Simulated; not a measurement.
# V_O (site 1) in ZrO2 (P2_1/c), charge 0, part 2 of 2

One charge state (0) of a vacancy in ZrO2 (P2_1/c), run in a cell of 96 host atoms with 1 O taken out.

Plane-wave PAW DFT, r2SCAN; relaxation and single points of a defect supercell.

So far: The structure; Geometry, r2SCAN.

### 3. Levels and charges at this geometry

Level of this step: plane-wave PAW DFT, r2SCAN; single point of a neutral defect supercell on the structure relaxed with r2SCAN; PAW set soft_1.

The relaxed structure is kept and the sampling changed to a 2×2×2 shifted mesh. This run also reports how far each state near the gap is spread.

The sampling is now a 2×2×2 shifted mesh.

q0.point/input.yaml reads:

```yaml
crystal:
  checkpoint: "../q0.relax.run"
  host: checkpoint
basis:
  ecutwfc: 500
  xc_grid: 2
hamiltonian:
  xc: r2scan
  pseudopotentials: { kind: paw, paw: { folder: soft_1 } }
kpoints:
  mp_grid: { grid: [2, 2, 2], shift: [0.5, 0.5, 0.5] }
scf:
  occupations: { method: fermi_dirac, width: 0.01 }
  max_iter: 60
output:
  forces: true
  eigenvalues: true
  charged_corrections:
    epsilon: [[5.41, 0.0, 0.17], [0.0, 5.46, 0.0], [0.17, 0.0, 5.06]]
    static_epsilon: [[24.57, 0.0, 1.56], [0.0, 22.75, 0.0], [1.56, 0.0, 17.9]]
    defect_position: [0.465398, 0.416844, 0.577988]
  eigenstates: { localisation: true }
  populations: true
  band_densities: [{ bands: [v1, v1] }, { bands: [c1, c1] }]
  write_density: true
  write_potential: true
  volumetric_format: npy
checkpoint:
  read: "../q0.relax.run"
  write: "../q0.point.run"
  compress: false
  write_wavefunctions: false
  write_every: 100000
```

Launch:

```bash
$ dft run input.yaml --threads 8 --pin off --max-ram 15073MiB --backend cpu --events-out ev --progress --plain --runs-dir out
```

Numbers of over 12 decimals in the logs are rounded to 6 here.

The program printed:

```text
[...]
crystal.checkpoint: the structure is that of <dir>, a `relax` run, at its step 7: its result, under r2scan at a charge of 0 e; 95 atoms read, 0 with a starting moment; crystal.structure_sha256 for this input is
[...]
Crystal: 95 atoms, lattice volume = 1132.759 Å³
Basis set: ecut = 500 eV, 28759 PW (Γ), exchange–correlation on 160×160×160 points (8 copies of the dense FFT grid, shifted against one another)
Bands: 476, of which v1, the nominal top of the filled ones, is band 381 counted from 1 (380 counted from 0)
Symmetry: 1 space group operations
[...]
k-points: 4 of 8 (time reversal used)
[...]
Stability of the state it starts from, as read at its close in the unpolarized treatment: not read negative (Ritz values of 1 − χ₀K, real part plus size of imaginary part, from 0.95 to 1.4, by its mixing steps under no symmetry)
[...]
SCF iter   5: F=-170251.736664 eV  HF=-170251.736664 eV  |F-HF|=4.37e-9  |Δ(HF+E_count)|=   1.87e-8  Δρ=1.08e-6  dr2=1.17e-8  dr2_τ=1.41e-9  ethr=1.31e-11  ⟨swp⟩=11.0  Hψ=11450  notcnv=0
SCF 1 converged in 5 iterations: F = -170251.736664 eV  dr2 = 1.17e-8
[...]
SCF converged after 5 iterations
Free energy (F): -170251.736664 eV
[...]
Internal energy: -170251.736664 eV  (E = F + TS)
E sigma→0 (E₀):  -170251.736664 eV
Fermi energy:    13.583752 eV
[...]
--- Forces (eV/Å), atoms counted from 1 ---
  atom   1  Zr     0.00016073    -0.00038668    -0.00397666
  atom   2  Zr    -0.00502723     0.00186318     0.00629601
  [... 7 atoms left out ...]
  atom  10  O     -0.00590096     0.00101389    -0.00654898
  atom  11  O     -0.00264342    -0.00493977    -0.00449277
  [... 2 atoms left out ...]
  atom  14  Zr    -0.00534205     0.00194484     0.00148231
  [... 8 atoms left out ...]
  atom  23  O     -0.00147800    -0.00758362     0.01645961
  [... 41 atoms left out ...]
  atom  65  O      0.00552164    -0.00343214    -0.00734681
  [... 1 atom left out ...]
  atom  67  O      0.00522158     0.00067659     0.00047287
  [... 8 atoms left out ...]
  atom  76  O      0.00336621     0.00642052    -0.00425068
  [... 10 atoms left out ...]
  atom  87  Zr     0.01408260     0.00570271     0.00416349
  [... 1 atom left out ...]
  atom  89  O     -0.00263455     0.00480647    -0.00148555
  [... 6 atoms left out ...]
  max |Σ_I F_I| component: 1.39e-3 eV/Å
--- Band table (eV) ---
[...]
[... further k-points left out ...]
--- Löwdin populations: 95 sites ---
  site symbol       q [e]
     0     Zr     10.6775
     1     Zr     10.4479
  [... 7 atoms left out ...]
     9      O      6.7337
    10      O      6.6975
  [... 2 atoms left out ...]
    13     Zr     10.6562
  [... 8 atoms left out ...]
    22      O      6.6985
  [... 41 atoms left out ...]
    64      O      6.7022
  [... 1 atom left out ...]
    66      O      6.7490
  [... 8 atoms left out ...]
    75      O      6.6856
  [... 10 atoms left out ...]
    86     Zr     10.6638
  [... 1 atom left out ...]
    88      O      6.7012
  [... 6 atoms left out ...]
  spilling = 0.004247 (of n_electrons = 762.000000)
--- Band densities, each state counted as filled ---
  window                                       electrons  max residual (eV)  cut levels
  bands: [v1, v1]                               2.000000             3.1e-9           0
  bands: [c1, c1]                               2.000000             1.1e-4           0
```

Wall time 3 min (8 threads of Arm Neoverse V1, shared host); peak memory 11 GiB; 23 min of CPU time.

In the SCF lines HF is the Harris–Foulkes energy and dr2 the Hartree energy of the density residual, in eV; the loop may stop once dr2 is under the threshold and the program's other checks hold. Hψ counts applications of the Hamiltonian.

Under r2SCAN at a 2×2×2 shifted mesh the largest force component on this structure is 0.02 eV/Å.

From eigenstates.tsv, first k-point; energies on the run's zero. The participation number counts the atoms that a state is spread over, of 95; bands count from 0.

| spin | band | energy (eV) | occupation | participation | largest share on | share |
| --- | --- | --- | --- | --- | --- | --- |
| both | 375 | 9.520 | 2.00 | 44.1 | O41 | 0.04 |
| both | 376 | 9.597 | 2.00 | 62.2 | O34 | 0.03 |
| both | 377 | 9.622 | 2.00 | 39.3 | O70 | 0.04 |
| both | 378 | 9.753 | 2.00 | 18.2 | O35 | 0.09 |
| both | 379 | 9.849 | 2.00 | 20.3 | O95 | 0.06 |
| both | 380 | 12.960 | 2.00 | 6.8 | Zr87 | 0.23 |
| both | 381 | 14.223 | 0.00 | 59.0 | Zr87 | 0.04 |
| both | 382 | 14.278 | 0.00 | 41.6 | Zr14 | 0.09 |
| both | 383 | 14.391 | 0.00 | 49.4 | Zr62 | 0.05 |
| both | 384 | 14.465 | 0.00 | 46.4 | Zr87 | 0.07 |
| both | 385 | 14.549 | 0.00 | 52.0 | Zr63 | 0.05 |

Under r2SCAN at the first k-point of a 2×2×2 shifted mesh, the highest filled state is spread over 7 of 95 atoms, and the lowest empty one, 1.26 eV above it, is spread over 59 of 95 atoms.

Valence electrons by atom (Löwdin), nearest atoms first, with the excess over far atoms of the same element, which can also hold differences between inequivalent host sites (the log counts sites from 0):

| atom | distance from the centre (Å) | electrons | excess |
| --- | --- | --- | --- |
| Zr14 | 2.01 | 10.656 | 0.209 |
| Zr87 | 2.05 | 10.664 | 0.217 |
| Zr1 | 2.18 | 10.677 | 0.230 |
| O10 | 2.48 | 6.734 | 0.009 |
| O76 | 2.54 | 6.686 | -0.039 |
| O23 | 2.70 | 6.698 | -0.026 |
| O11 | 2.80 | 6.698 | -0.027 |
| O65 | 2.80 | 6.702 | -0.023 |

Smooth density of the highest filled band in the ab plane at fractional z = 0.578, through the centre, with atoms of Zr and O within 0.45 Å of it.

Ten steps, logarithmic in the rise over the least value, from '_' (0.00 Å⁻³) to '@' (0.16 Å⁻³), each cell a mean:
```
____________________________________..____________________
__________________________________________________________
__________________________________________________________
__________________________________________________________
__________________________________________________________
______________________..__________________________..______
__________________________________________________________
________________....________________________......________
______________..::::__________________..::__::--..________
______________..::..__::::--::....==::++++--..::..________
__________________..--++++****++--****####++::____________
______________..::==++####%%%%%%%%**##**++==::____________
______________..--++##%%@@@@@@@@@@##++**--__..____________
..______________::++##@@@@@@@@@@@@##--::..____________....
____________..::..==##@@@@@@@@@@%%##==..__________________
____________..--==::**@@@@@@%%%%##++--..__________________
____________..==**##++##%%%%##**++==::____________________
______________::++##**====++++==--::..____________________
________________..--==--........__________________________
__________________________________________________________
__________________________________________________________
____________________________________..____________________
__________________________________________________________
______________________________________..__________________
```
Columns run along a (10.3 Å), rows up along b (10.5 Å). Atoms in or near the plane, at fractional coordinates: Zr at (0.14, 0.02), Zr at (0.14, 0.52), O at (0.47, 0.92), Zr at (0.64, 0.02), O at (0.97, 0.42), Zr at (0.64, 0.52), O at (0.97, 0.92).

Smooth density of the lowest empty band in the ab plane at fractional z = 0.578, through the centre, with atoms of Zr and O within 0.45 Å of it.

Values in units of 1e-2 Å⁻³, 13 rows by 16 columns, each cell a mean:
```
0.1 0.7 0.8 0.3 0.2 0.1 0.0 0.1 0.1 0.9 1.0 0.3 0.2 0.1 0.0 0.1
0.0 0.2 0.2 0.0 0.1 0.3 0.1 0.0 0.0 0.2 0.2 0.0 0.1 0.3 0.1 0.1
0.0 0.0 0.1 0.1 0.1 0.3 0.6 0.3 0.0 0.0 0.1 0.1 0.1 0.3 0.7 0.3
0.0 0.0 0.1 0.2 0.2 0.2 0.3 0.1 0.0 0.0 0.1 0.1 0.1 0.2 0.4 0.2
0.0 0.2 0.5 0.2 0.0 0.1 0.1 0.0 0.0 0.2 0.5 0.2 0.0 0.1 0.0 0.0
0.3 0.7 0.8 0.4 0.1 0.0 0.0 0.1 0.2 0.5 0.7 0.3 0.0 0.0 0.0 0.0
0.3 0.7 0.8 0.8 0.3 0.2 0.1 0.1 0.1 0.7 0.9 0.7 0.1 0.0 0.0 0.1
0.1 0.4 0.5 0.1 0.2 0.4 0.1 0.0 0.1 0.7 0.6 0.0 0.1 0.1 0.1 0.1
0.0 0.1 0.1 0.0 0.1 0.4 0.5 0.5 0.2 0.1 0.1 0.0 0.1 0.2 0.2 0.1
0.0 0.0 0.1 0.2 0.2 0.3 1.4 0.8 0.2 0.0 0.1 0.2 0.2 0.2 0.6 0.2
0.0 0.1 0.3 0.2 0.1 0.4 0.2 0.1 0.0 0.1 0.3 0.2 0.1 0.2 0.1 0.0
0.1 0.2 0.9 0.2 0.0 0.0 0.0 0.0 0.1 0.4 1.2 0.2 0.0 0.0 0.0 0.0
0.5 0.8 0.6 1.0 0.2 0.0 0.0 0.1 0.4 0.8 1.0 1.3 0.2 0.0 0.0 0.1
```
Columns run along a (10.3 Å), rows up along b (10.5 Å). Atoms in or near the plane, at fractional coordinates: Zr at (0.14, 0.02), Zr at (0.14, 0.52), O at (0.47, 0.92), Zr at (0.64, 0.02), O at (0.97, 0.42), Zr at (0.64, 0.52), O at (0.97, 0.92).

Electrostatic potential energy in the ab plane at fractional z = 0.578, through the centre, with atoms of Zr and O within 0.45 Å of it. With pseudopotentials it is smooth inside the atoms' cores, unlike the true potential.

Ten even steps from '_' (-41 eV) to '@' (16 eV), each cell a mean:
```
####==....--**%%@@@@@@@@##++++##++::__..==##@@@@@@@@@@**++
--####****##%%@@@@@@@@%%==..::**%%##****%%%%@@@@@@@@**::..
==%%@@@@@@@@@@@@@@%%%%%%==::--##@@@@@@@@@@@@@@@@%%%%**--::
@@@@@@@@@@@@@@@@%%##**######%%@@@@@@@@@@@@@@%%##**########
@@@@@@@@@@@@@@%%**==::==##%%@@@@@@@@@@@@@@@@##++----++%%@@
@@@@@@@@@@@@@@%%**--..--**%%@@@@@@@@@@@@@@%%##==::::==##@@
@@@@@@@@@@@@@@%%##++==++##%%@@@@@@@@@@@@@@@@%%**==++**%%@@
@@@@@@@@@@@@@@@@%%%%%%%%%%@@@@@@@@@@@@@@@@@@%%%%%%%%%%@@@@
@@@@%%%%%%%%@@%%##%%@@@@@@@@@@@@@@%%%%%%%%@@####@@@@@@@@@@
@@%%**==--++##%%%%@@@@@@@@@@@@@@##++--==##%%%%%%@@@@@@@@@@
%%**::____..++%%@@@@@@@@@@@@@@%%==______--##@@@@@@@@@@@@@@
%%**..______==%%@@@@@@@@@@@@@@##--______::**%%@@@@@@@@@@@@
**##==....--**%%@@@@@@@@@@@@@@%%++::__..==##@@@@@@@@@@**++
--####****##%%@@@@@@@@@@@@@@@@@@%%##****%%%%@@@@@@@@**::..
==%%@@@@@@@@@@@@@@%%%%@@@@@@@@@@@@@@%%@@@@@@@@@@%%%%##--::
@@@@@@@@@@@@@@@@%%****##%%@@@@@@@@@@@@@@@@@@%%##****######
@@@@@@@@@@@@@@%%**--::--**%%@@@@@@@@@@@@@@@@##++----++%%@@
@@@@@@@@@@@@@@%%**::..::**%%@@@@@@@@@@@@@@%%##==::::==##@@
@@@@@@@@@@@@@@%%##++==++##%%@@@@@@@@@@@@@@@@%%**====**%%@@
@@@@@@@@@@@@@@@@%%%%%%%%%%@@@@@@@@@@@@@@@@@@%%%%%%%%%%@@@@
@@@@%%%%%%%%@@%%##%%@@@@@@@@@@@@@@%%%%%%%%@@####@@@@@@@@@@
@@%%**==--++##%%%%@@@@@@@@@@@@%%##++--==**%%%%%%@@@@@@@@@@
%%**::____..++%%@@@@@@@@@@@@@@%%==______--##%%@@@@@@@@@@@@
%%**..______==%%@@@@@@@@@@@@@@##--______::**%%@@@@@@@@@@@@
```
Columns run along a (10.3 Å; values clipped at the 3rd and 97th percentile), rows up along b (10.5 Å). Atoms in or near the plane, at fractional coordinates: Zr at (0.14, 0.02), Zr at (0.14, 0.52), O at (0.47, 0.92), Zr at (0.64, 0.02), O at (0.97, 0.42), Zr at (0.64, 0.52), O at (0.97, 0.92).

### 4. Outcome

```
charge                                                                 : 0
total moment                                                           : none, the run has no spin polarisation
energy gained in the first finished relaxation of this state as set up : 2.17 eV, from the randomly displaced start
largest displacement from the ideal sites                              : 0.11 Å
atoms nearest to the centre                                            : Zr 2.01, Zr 2.05, Zr 2.18, O 2.48, O 2.54, O 2.70 Å
highest filled state at the first k-point                              : spread over 7 of 95 atoms
lowest empty state at the first k-point                                : 1.26 eV above it, spread over 59 of 95 atoms
```

**Reading.** At charge 0 the cell relaxes by 2.17 eV from its start (a figure that depends in part on that start) in its first finished relaxation; after the last one (r2SCAN) atoms stand up to 0.11 Å from the ideal sites; at the first k-point the highest filled state is spread over 7 of 95 atoms and the lowest empty one lies 1.26 eV above it. place-levels (r2SCAN) holds charge 0 at 0 μB, and puts (+1/0) at 3.40 eV and (0/−1) at 4.22 eV above the valence top, with a gap of 4.16 eV. The energy fell by 2.171 eV from the randomly displaced start; against the sites as typed, O23 ends farthest off, by 0.11 Å, once the mean shift is taken out. Limits: r2SCAN makes the gap too small and tends to spread out bound carriers.

[Logs are printed without paths, hosts, clocks, repeated set-up lines and the standing remarks that a program may print on its own settings, such as how far it seeks lower states.]

[Hosts, paths, dates, database ids (printed as entryN), source tags and the programs' standing remarks are cut or masked in the printed files.]

[A defect's name tells the site on which it was built; relaxed atoms can leave that site.]

[For some hosts the program warned that the k-mesh of the response run may be too coarse for force constants and the static dielectric constant; such warnings are not shown here.]
